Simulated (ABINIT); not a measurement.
# BeS (F-43m): G0W0 with ABINIT, start to end, part 2 of 3

Aim: the G0W0 gap of BeS (F-43m) on PBE, step by step.

ABINIT 10.8.3.22 (patched build); PBE and many-body steps on it, plane waves. Known limits of the many-body steps: not at the basis limit; coarse k mesh.

So far. Step 2 (Ground state): The gap is indirect, with the least direct gap 2.55 eV higher.

The database entry behind the starting cell differs from later determinations by our own check (0.1 to 0.3 % short, probably kX units), so it need not match the best structure at ambient conditions.

**3. Bands along the symmetry lines**

Level of this step: DFT, PBE, plane waves, norm-conserving pseudopotentials (ABINIT).

Levels along a band path, at the cheap level, show where the edges lie and whether the meshes to come will hold them.

The input, run.abi:

```
acell 3*1.0 Angstrom
rprim 
  0.000000000000 2.425000000000 2.425000000000
  2.425000000000 0.000000000000 2.425000000000
  2.425000000000 2.425000000000 -0.000000000000
ntypat 2
znucl 4 16
natom 2
typat 1 2
xred 
  0.000000000000 0.000000000000 0.000000000000
  0.250000000000 0.250000000000 0.250000000000
pp_dirpath "pseudos"
pseudos "Be.upf, S.upf"
ecut 38
iscf -2
irdden 1
kptopt 0
nkpt 50
kpt 
  0.00000000 0.00000000 0.00000000
  -0.06250000 -0.06250000 0.00000000
  -0.12500000 -0.12500000 0.00000000
  -0.18750000 -0.18750000 0.00000000
  -0.25000000 -0.25000000 0.00000000
  -0.31250000 -0.31250000 0.00000000
  -0.37500000 -0.37500000 0.00000000
  -0.43750000 -0.43750000 0.00000000
  -0.50000000 -0.50000000 0.00000000
  -0.48437500 -0.48437500 0.03125000
  -0.46875000 -0.46875000 0.06250000
  -0.45312500 -0.45312500 0.09375000
  -0.43750000 -0.43750000 0.12500000
  -0.42187500 -0.42187500 0.15625000
  -0.40625000 -0.40625000 0.18750000
  -0.39062500 -0.39062500 0.21875000
  -0.37500000 -0.37500000 0.25000000
  -0.37500000 0.00000000 0.37500000
  -0.32812500 0.00000000 0.32812500
  -0.28125000 0.00000000 0.28125000
  -0.23437500 0.00000000 0.23437500
  -0.18750000 0.00000000 0.18750000
  -0.14062500 0.00000000 0.14062500
  -0.09375000 0.00000000 0.09375000
  -0.04687500 0.00000000 0.04687500
  0.00000000 0.00000000 0.00000000
  0.00000000 0.00000000 0.06250000
  0.00000000 0.00000000 0.12500000
  0.00000000 0.00000000 0.18750000
  0.00000000 0.00000000 0.25000000
  0.00000000 0.00000000 0.31250000
  0.00000000 0.00000000 0.37500000
  0.00000000 0.00000000 0.43750000
  -0.00000000 -0.00000000 0.50000000
  -0.06250000 -0.03125000 0.46875000
  -0.12500000 -0.06250000 0.43750000
  -0.18750000 -0.09375000 0.40625000
  -0.25000000 -0.12500000 0.37500000
  -0.31250000 -0.15625000 0.34375000
  -0.37500000 -0.18750000 0.31250000
  -0.43750000 -0.21875000 0.28125000
  -0.50000000 -0.25000000 0.25000000
  -0.50000000 -0.28125000 0.21875000
  -0.50000000 -0.31250000 0.18750000
  -0.50000000 -0.34375000 0.15625000
  -0.50000000 -0.37500000 0.12500000
  -0.50000000 -0.40625000 0.09375000
  -0.50000000 -0.43750000 0.06250000
  -0.50000000 -0.46875000 0.03125000
  -0.50000000 -0.50000000 0.00000000
istwfk *1
nband 12
nbdbuf 2
tolwfr 1e-08
nstep 40
prtwf 0
prtvol 0
indata_prefix "in"
outdata_prefix "out"
tmpdata_prefix "tmp"
```

On the command line:

```
> abinit run.abi > log
```

Numbers of over 12 decimals in the logs are rounded to 6 here.

The log of the run:

```text
.Version 10.8.3.22 of ABINIT. v10.8.2 released Aug 2026.

 Symmetries : space group F-4 3 m (#216); Bravais cF (face-center cubic)
[... echo of the input left out ...]
== DATASET  1 ==================================================================
-   mpi_nproc: 1, omp_nthreads: -1 (-1 if OMP is not activated)

--- !DatasetInfo
iteration_state: {dtset: 1, }
dimensions: {natom: 2, nkpt: 50, mband: 12, nsppol: 1, nspinor: 1, nspden: 1, mpw: 2180, }
cutoff_energies: {ecut:  38.0, pawecutdg:  -1.0, }
electrons: {nelect:   1.00000000E+01, charge:   0.00000000E+00, occopt:   1.00000000E+00, tsmear:   1.00000000E-02, }

 Real(R)+Recip(G) space primitive vectors, cartesian coordinates (Bohr,Bohr^-1):
 R(1)=  0.0000000  4.5825859  4.5825859  G(1)= -0.1091087  0.1091087  0.1091087
 R(2)=  4.5825859  0.0000000  4.5825859  G(2)=  0.1091087 -0.1091087  0.1091087
 R(3)=  4.5825859  4.5825859  0.0000000  G(3)=  0.1091087  0.1091087 -0.1091087
 Unit cell volume ucvol=  1.9246946E+02 bohr^3
 Angles (23,13,12)=  6.00000000E+01  6.00000000E+01  6.00000000E+01 degrees

 getcut: wavevector=  0.0000  0.0000  0.0000  ngfft=  36  36  36
         ecut(hartree)=     38.000   => boxcut(ratio)=   2.00180

--- Pseudopotential description ------------------------------------------------
- Be Generated using ONCVPSP code by D. R. Hamann
-  4.00000   4.00000  171031                  znucl, zion, pspdat
12 -101130 1 -1 1358                          pspcod,pspxc,lmax,lloc,mmax
     nproj     2     2     0
  pspatm : epsatm=    3.09777737
         --- l  ekb(1:nproj) -->
             0   -6.963791   -2.566656
             1   -2.597416   -0.573818
 pspatm: atomic psp has been read  and splines computed

- S Generated using ONCVPSP code by D. R. Hamann
- 16.00000   6.00000  171031                  znucl, zion, pspdat
12 -101130 2 -1 1146                          pspcod,pspxc,lmax,lloc,mmax
     nproj     2     2     2
  pspatm : epsatm=    9.01821529
         --- l  ekb(1:nproj) -->
             0    6.763951    0.574108
[...]
pspatm: atomic psp has been read  and splines computed

--------------------------------------------------------------------------------

================================================================================
 prteigrs : about to open file out_EIG
 Non-SCF case, kpt    1 (  0.00000  0.00000  0.00000), residuals and eigenvalues=
  5.03E-09  3.05E-09  1.37E-09  4.81E-09  6.29E-09  1.76E-09  2.63E-09  4.09E-09
  2.33E-09  4.48E-09  5.33E-09  1.71E-06
 -3.4963E+00 -3.6259E-01  1.4045E-01  1.4045E-01  1.4045E-01  3.4860E-01
  3.4860E-01  3.4860E-01  3.5691E-01  6.0540E-01  6.0540E-01  6.8921E-01
 Non-SCF case, kpt    2 ( -0.06250 -0.06250  0.00000), residuals and eigenvalues=
  2.80E-09  7.91E-09  3.81E-09  9.03E-09  9.62E-09  9.61E-09  3.35E-09  6.05E-09
  1.96E-09  4.30E-09  9.13E-09  4.83E-07
 -3.4963E+00 -3.6040E-01  1.3025E-01  1.3428E-01  1.3428E-01  3.4211E-01
[...]
Non-SCF case, kpt    3 ( -0.12500 -0.12500  0.00000), residuals and eigenvalues=
  7.04E-09  1.85E-09  4.99E-09  3.28E-09  4.45E-09  2.59E-09  2.36E-09  3.84E-09
  2.06E-09  4.54E-09  9.82E-09  1.06E-06
[...]
Non-SCF case, kpt   49 ( -0.50000 -0.46875  0.03125), residuals and eigenvalues=
[...]
Non-SCF case, kpt   50 ( -0.50000 -0.50000  0.00000), residuals and eigenvalues=
[...]
-3.4963E+00 -2.8364E-01 -4.3696E-02  4.3492E-02  4.3492E-02  2.5487E-01
  3.2119E-01  6.0865E-01  6.0865E-01  7.1239E-01  7.2915E-01  7.5343E-01

--- !ResultsGS
iteration_state: {dtset: 1, }
comment   : Summary of ground state results
lattice_vectors:
- [  0.0000000,   4.5825859,   4.5825859, ]
- [  4.5825859,   0.0000000,   4.5825859, ]
- [  4.5825859,   4.5825859,  -0.0000000, ]
lattice_lengths: [   6.48076,    6.48076,    6.48076, ]
lattice_angles: [ 60.000,  60.000,  60.000, ] # degrees, (23, 13, 12)
lattice_volume:   1.9246946E+02
convergence: {deltae:  0.000E+00, res2:  0.000E+00, residm:  9.989E-09, diffor:  0.000E+00, }
etotal    :  -2.50699179E+01
entropy   :   0.00000000E+00
fermie    :   1.40452550E-01
cartesian_stress_tensor: null
pressure_GPa: null
xred      :
- [  0.0000E+00,   0.0000E+00,   0.0000E+00, Be]
- [  2.5000E-01,   2.5000E-01,   2.5000E-01,  S]
cartesian_forces: null
force_length_stats: {min: null, max: null, mean: null, }

 Integrated electronic density in atomic spheres:
 ------------------------------------------------
 Atom  Sphere_radius  Integrated_density
[...]
================================================================================

 ----iterations are completed or convergence reached----

 Mean square residual over all n,k,spin=   46.529E-10; max=  99.888E-10
 reduced coordinates (array xred) for    2 atoms
       0.000000000000      0.000000000000      0.000000000000
       0.250000000000      0.250000000000      0.250000000000

 cartesian coordinates (angstrom) at end:
[...]
length scales=  1.889726125908  1.889726125908  1.889726125908 bohr
              =  1.000000000000  1.000000000000  1.000000000000 angstroms
 prteigrs : about to open file out_EIG
 Eigenvalues (hartree) for nkpt=  50  k points:
 kpt#   1, nband= 12, wtk=  1.00000, kpt=  0.0000  0.0000  0.0000 (reduced coord)
[...]
kpt#   2, nband= 12, wtk=  1.00000, kpt= -0.0625 -0.0625  0.0000 (reduced coord)
[...]
kpt#   3, nband= 12, wtk=  1.00000, kpt= -0.1250 -0.1250  0.0000 (reduced coord)
[...]
kpt#  49, nband= 12, wtk=  1.00000, kpt= -0.5000 -0.4687  0.0313 (reduced coord)
  -3.49633   -0.28357   -0.04313    0.04219    0.04231    0.25804    0.32376    0.60522
   0.60548    0.70512    0.71640    0.75108
 kpt#  50, nband= 12, wtk=  1.00000, kpt= -0.5000 -0.5000  0.0000 (reduced coord)
  -3.49633   -0.28364   -0.04370    0.04349    0.04349    0.25487    0.32119    0.60865
   0.60865    0.71239    0.72915    0.75343

== END DATASET(S) ==============================================================
================================================================================

 -outvars: echo values of variables after computation  --------
            nband          12
             nkpt          50
          spgroup         216
 [... the other variables as echoed above ...]

 Calculation completed.
```

Numbers from this step:

| Property | Result |
| --- | --- |
| gap | 3.114 eV |
| k of the valence top | 0, 0, 0 |
| k of the conduction bottom | -0.5, -0.5, 0 |
| least direct gap | 5.655 eV |

The gap is 3.114 eV, as in the run before at this level.

Electronic bands along the path, in eV, zero at the top of the highest filled band; v1 is the highest filled band, c1 the lowest empty one:

```tsv
point	v4	v3	v2	v1	c1	c2	c3	c4
Γ	-13.69	0.00	0.00	0.00	5.66	5.66	5.66	5.89
halfway	-12.80	-2.73	-1.61	-1.61	4.45	6.60	8.69	8.69
X	-11.54	-5.01	-2.64	-2.64	3.11	4.92	12.74	12.74
halfway	-11.53	-4.89	-3.19	-2.52	3.64	5.54	11.99	12.28
U	-11.55	-4.55	-4.09	-2.19	4.36	7.50	10.53	11.34
jump to K	-11.55	-4.55	-4.09	-2.19	4.36	7.50	10.53	11.34
halfway	-12.73	-3.52	-2.14	-0.59	6.32	6.89	7.23	8.66
Γ	-13.69	0.00	0.00	0.00	5.66	5.66	5.66	5.89
halfway	-13.02	-3.30	-0.60	-0.60	5.56	6.56	6.56	9.27
L	-12.08	-5.78	-1.03	-1.03	5.48	6.55	6.55	11.22
halfway	-11.81	-5.25	-2.77	-1.84	6.09	6.58	9.11	10.48
W	-11.49	-4.24	-3.86	-3.34	6.46	8.08	8.44	8.84
halfway	-11.51	-4.77	-3.12	-3.02	4.35	5.95	11.09	11.35
X	-11.54	-5.01	-2.64	-2.64	3.11	4.92	12.74	12.74
```

The electronic bands as a text plot (rows in eV, shown from -8.0 to 9.1 only):

```
    8.8 |     ++            +++++                     +  +++
    8.0 |                     ++ ++        +         +   ++
    7.3 |  +++            +   +++  ++    ++         +   +  ++
    6.6 | +++ ++         +      ++++++  +  +++++++++++++ ++
    5.9 |++     ++      +     ++ ++++++++++++     +++++++  +++
    5.2 | ++++    ++++++   +++               +++++            +++
    4.5 |     ++         ++                                  +
    3.8 |       +++    ++                                     ++
    3.1 |          ++++                                         +
    2.3 |
    1.6 |
    0.9 |
    0.2 |*                         ******
   -0.5 | ***                   ******  *******
   -1.2 |  ***              **** ****    **    *******
   -1.9 |    *****       ***    *          *        ****
   -2.7 |     **  *******     ** **                   * *     ***
   -3.4 |       **     **   **  *           *          *******
   -4.1 |         *      ***  **             **          ***
   -4.8 |          ***********                 *       **   *****
   -5.5 |                                       *******
   -6.2 |
   -6.9 |
   -7.6 |
         Γ           X  U|K            Γ         L        W     X
```

**4. Empty states on the mesh, 4×4×4 mesh, 34 bands**

The sums over transitions need many empty states on a uniform mesh; this step solves for them.

The input, run.abi:

```
acell 3*1.0 Angstrom
rprim 
  0.000000000000 2.425000000000 2.425000000000
  2.425000000000 0.000000000000 2.425000000000
  2.425000000000 2.425000000000 -0.000000000000
ntypat 2
znucl 4 16
natom 2
typat 1 2
xred 
  0.000000000000 0.000000000000 0.000000000000
  0.250000000000 0.250000000000 0.250000000000
pp_dirpath "pseudos"
pseudos "Be.upf, S.upf"
ecut 38
ngkpt 4 4 4
nshiftk 1
shiftk 0 0 0
kptopt 1
chksymbreak 0
iscf -2
irdden 1
istwfk *1
nband 34
nbdbuf 4
tolwfr 1e-09
nstep 60
prtvol 0
indata_prefix "in"
outdata_prefix "out"
tmpdata_prefix "tmp"
```

On the command line:

```
> abinit run.abi > log
```

The log of the run:

```text
.Version 10.8.3.22 of ABINIT. v10.8.2 released Aug 2026.

 Symmetries : space group F-4 3 m (#216); Bravais cF (face-center cubic)
[... echo of the input left out ...]
== DATASET  1 ==================================================================
-   mpi_nproc: 1, omp_nthreads: -1 (-1 if OMP is not activated)

--- !DatasetInfo
iteration_state: {dtset: 1, }
dimensions: {natom: 2, nkpt: 8, mband: 34, nsppol: 1, nspinor: 1, nspden: 1, mpw: 2180, }
cutoff_energies: {ecut:  38.0, pawecutdg:  -1.0, }
electrons: {nelect:   1.00000000E+01, charge:   0.00000000E+00, occopt:   1.00000000E+00, tsmear:   1.00000000E-02, }

 Real(R)+Recip(G) space primitive vectors, cartesian coordinates (Bohr,Bohr^-1):
 R(1)=  0.0000000  4.5825859  4.5825859  G(1)= -0.1091087  0.1091087  0.1091087
 R(2)=  4.5825859  0.0000000  4.5825859  G(2)=  0.1091087 -0.1091087  0.1091087
 R(3)=  4.5825859  4.5825859  0.0000000  G(3)=  0.1091087  0.1091087 -0.1091087
 Unit cell volume ucvol=  1.9246946E+02 bohr^3
 Angles (23,13,12)=  6.00000000E+01  6.00000000E+01  6.00000000E+01 degrees

 getcut: wavevector=  0.0000  0.0000  0.0000  ngfft=  36  36  36
         ecut(hartree)=     38.000   => boxcut(ratio)=   2.00180

--- Pseudopotential description ------------------------------------------------
- Be Generated using ONCVPSP code by D. R. Hamann
-  4.00000   4.00000  171031                  znucl, zion, pspdat
12 -101130 1 -1 1358                          pspcod,pspxc,lmax,lloc,mmax
     nproj     2     2     0
  pspatm : epsatm=    3.09777737
         --- l  ekb(1:nproj) -->
             0   -6.963791   -2.566656
             1   -2.597416   -0.573818
 pspatm: atomic psp has been read  and splines computed

- S Generated using ONCVPSP code by D. R. Hamann
- 16.00000   6.00000  171031                  znucl, zion, pspdat
12 -101130 2 -1 1146                          pspcod,pspxc,lmax,lloc,mmax
     nproj     2     2     2
  pspatm : epsatm=    9.01821529
         --- l  ekb(1:nproj) -->
             0    6.763951    0.574108
[...]
pspatm: atomic psp has been read  and splines computed

--------------------------------------------------------------------------------

================================================================================
 prteigrs : about to open file out_EIG
 Non-SCF case, kpt    1 (  0.00000  0.00000  0.00000), residuals and eigenvalues=
  7.65E-11  2.41E-10  1.14E-10  2.73E-10  5.32E-10  1.10E-10  1.85E-10  3.68E-10
  9.60E-11  1.27E-10  4.64E-10  4.06E-10  6.55E-11  5.51E-10  9.03E-10  1.07E-10
  1.80E-10  3.19E-10  7.08E-10  1.03E-10  1.01E-10  4.79E-10  3.46E-10  4.84E-10
[...]
1.24E-08  3.25E-10
 -3.4963E+00 -3.6259E-01  1.4045E-01  1.4045E-01  1.4045E-01  3.4860E-01
  3.4860E-01  3.4860E-01  3.5691E-01  6.0540E-01  6.0540E-01  6.8921E-01
  7.4886E-01  7.4886E-01  7.4886E-01  9.3957E-01  1.1893E+00  1.1893E+00
  1.1893E+00  1.3611E+00  1.3611E+00  1.3611E+00  1.4033E+00  1.4033E+00
  1.6207E+00  1.6207E+00  1.6207E+00  1.9593E+00  1.9593E+00  1.9593E+00
  1.9681E+00  1.9715E+00  1.9715E+00  2.0288E+00
 prteigrs : prtvol=0 or 1, do not print more k-points.

--- !ResultsGS
iteration_state: {dtset: 1, }
comment   : Summary of ground state results
lattice_vectors:
- [  0.0000000,   4.5825859,   4.5825859, ]
- [  4.5825859,   0.0000000,   4.5825859, ]
- [  4.5825859,   4.5825859,  -0.0000000, ]
lattice_lengths: [   6.48076,    6.48076,    6.48076, ]
lattice_angles: [ 60.000,  60.000,  60.000, ] # degrees, (23, 13, 12)
lattice_volume:   1.9246946E+02
convergence: {deltae:  0.000E+00, res2:  0.000E+00, residm:  9.980E-10, diffor:  0.000E+00, }
etotal    :  -2.50699179E+01
entropy   :   0.00000000E+00
fermie    :   1.40452550E-01
cartesian_stress_tensor: null
pressure_GPa: null
xred      :
- [  0.0000E+00,   0.0000E+00,   0.0000E+00, Be]
- [  2.5000E-01,   2.5000E-01,   2.5000E-01,  S]
cartesian_forces: null
force_length_stats: {min: null, max: null, mean: null, }

 Integrated electronic density in atomic spheres:
 ------------------------------------------------
 Atom  Sphere_radius  Integrated_density
[...]
================================================================================

 ----iterations are completed or convergence reached----

 Mean square residual over all n,k,spin=   40.295E-11; max=  99.797E-11
 reduced coordinates (array xred) for    2 atoms
       0.000000000000      0.000000000000      0.000000000000
       0.250000000000      0.250000000000      0.250000000000

 cartesian coordinates (angstrom) at end:
    1      0.000000     0.000000     0.000000
    2      1.212500     1.212500     1.212500
 length scales=  1.889726125908  1.889726125908  1.889726125908 bohr
              =  1.000000000000  1.000000000000  1.000000000000 angstroms
 prteigrs : about to open file out_EIG
 Eigenvalues (hartree) for nkpt=   8  k points:
 kpt#   1, nband= 34, wtk=  0.01563, kpt=  0.0000  0.0000  0.0000 (reduced coord)
[...]
1.18935    1.18935    1.18935    1.36106    1.36106    1.36106    1.40327    1.40327
   1.62066    1.62066    1.62066    1.95925    1.95925    1.95925    1.96813    1.97148
   1.97148    2.02882
 prteigrs : prtvol=0 or 1, do not print more k-points.

== END DATASET(S) ==============================================================
================================================================================

 -outvars: echo values of variables after computation  --------
            nband          34
             nkpt           8
          spgroup         216
 [... the other variables as echoed above ...]

 Calculation completed.
```

Numbers from this step:

| Property | Result |
| --- | --- |
| gap | 3.114 eV |
| k of the valence top | 0, 0, 0 |
| k of the conduction bottom | 0.5, 0.5, 0 |
| least direct gap | 5.664 eV |
| k points computed | 8 |
| lowest point of the top converged band, above the valence top | 42.64 eV |

On this mesh the gap is 3.114 eV.

**5. Screening, 4×4×4 mesh, 30 bands, screening to 119.7 eV**

The RPA dielectric matrix is built and inverted for each q.

This step: RPA screening on PBE, plane waves, norm-conserving pseudopotentials.

run.abi: that of step 4 with these lines changed.

```diff
@@ -20,10 +20,11 @@
 chksymbreak 0
-iscf -2
-irdden 1
 istwfk *1
-nband 34
-nbdbuf 4
-tolwfr 1e-09
-nstep 60
-prtvol 0
+occopt 1
+irdwfk 1
+optdriver 3
+nband 30
+ecuteps 4.4
+inclvkb 2
+awtr 1
+symchi 1
 indata_prefix "in"
```

On the command line:

```
> abinit run.abi > log
```

The log of the run:

```text
.Version 10.8.3.22 of ABINIT. v10.8.2 released Aug 2026.

 Symmetries : space group F-4 3 m (#216); Bravais cF (face-center cubic)
[... echo of the input left out ...]
== DATASET  1 ==================================================================
-   mpi_nproc: 1, omp_nthreads: -1 (-1 if OMP is not activated)

--- !DatasetInfo
iteration_state: {dtset: 1, }
dimensions: {natom: 2, nkpt: 8, mband: 30, nsppol: 1, nspinor: 1, nspden: 1, mpw: 2180, }
cutoff_energies: {ecut:  38.0, pawecutdg:  -1.0, }
electrons: {nelect:   1.00000000E+01, charge:   0.00000000E+00, occopt:   1.00000000E+00, tsmear:   1.00000000E-02, }

 SCREENING: Calculation of the susceptibility and dielectric matrices

 Based on a program developped by R.W. Godby, V. Olevano, G. Onida, and L. Reining.
 Incorporated in ABINIT by V. Olevano, G.-M. Rignanese, and M. Torrent.
.Using double precision arithmetic ; gwpc =  8

[... cell and pseudopotentials left out ...]
--------------------------------------------------------------------------------

 ==== K-mesh for the wavefunctions ====
 Number of points in the irreducible wedge :     8
[... list of points left out ...]
 Together with 24 symmetry operations and time-reversal symmetry
 yields    64 points in the full Brillouin Zone.

 ==== Q-mesh for the screening function ====
 Number of points in the irreducible wedge :     8
[... list of points left out ...]
 Together with 24 symmetry operations and time-reversal symmetry
 yields    64 points in the full Brillouin Zone.

 setmesh: FFT mesh size selected  =    24x   24x   24
          total number of points  =        13824

 vcoul_init : cutoff-mode = AUXILIARY_FUNCTION
 q-points for optical limit:   1
     1)      0.000010    0.000020    0.000030

- screening: taking advantage of time-reversal symmetry
- Maximum band index for partially occupied states nbvw = 5
- Remaining bands to be divided among processors   nbcw = 25
- Number of bands treated by each node ~25

 Number of electrons calculated from density =   10.0000; Expected =   10.0000
 average of density, n =  0.051956
 r_s =    1.6625
 omega_plasma =   21.9874 [eV]

 calculating chi0 at frequencies [eV] :
  1    0.000000E+00    0.000000E+00
  2    0.000000E+00    2.198744E+01

--------------------------------------------------------------------------------
  q-point number  1        q = ( 0.000000, 0.000000, 0.000000) [r.l.u.]
--------------------------------------------------------------------------------
[... chi0 elements left out ...]
 For q-point:  0.000010 0.000020 0.000030
  dielectric constant =   5.7336
  dielectric constant without local fields =   6.6322

  Average fulfillment of the sum rule on Im[epsilon] for q-point    1 :     53.85  [%]
[... wings left out ...]
  q-point number  2        q = ( 0.250000, 0.000000, 0.000000) [r.l.u.]
--------------------------------------------------------------------------------
[... chi0 elements left out ...]
  Average fulfillment of the sum rule on Im[epsilon] for q-point    2 :     71.49  [%]

 [... 6 further q-points ...]
```

Numbers from this step:

```yaml
eps_infinity_with_local_fields_on_this_mesh_along_the_program_s_q_direction: 5.734
the_same_without_local_fields: 6.632
plasma_frequency: 21.99 eV
plane_waves_in_the_screening_matrix: 65
```

Local fields lower ε∞ by 14 %. On a Γ-centred mesh this coarse the value itself is usually too large, while a short band sum pulls it down.

[end of part 2 of 3]

[Paths, hosts, dates, memory and timing lines, banners, echoed tables and standing remarks are left out of the program output.]

[Logs are printed without paths, hosts, clocks, repeated set-up lines and the standing remarks that a program may print on its own settings, such as how far it seeks lower states.]

[Runs of the session that timed out or met a known fault of the program may be left out.]

[Hosts, paths, dates, database ids (printed as entryN), source tags and the programs' standing remarks are cut or masked in the printed files.]

[G0W0 gaps are taken among the corrected bands and points alone; a level outside them can change the order at an edge.]

[Where the unnamed code stands beside ABINIT at settings called matched, ABINIT's density can come from a denser mesh and the files from another edition; pairs whose starting gaps differed by over 0.03 eV were left out, so agreement reads better than it is.]
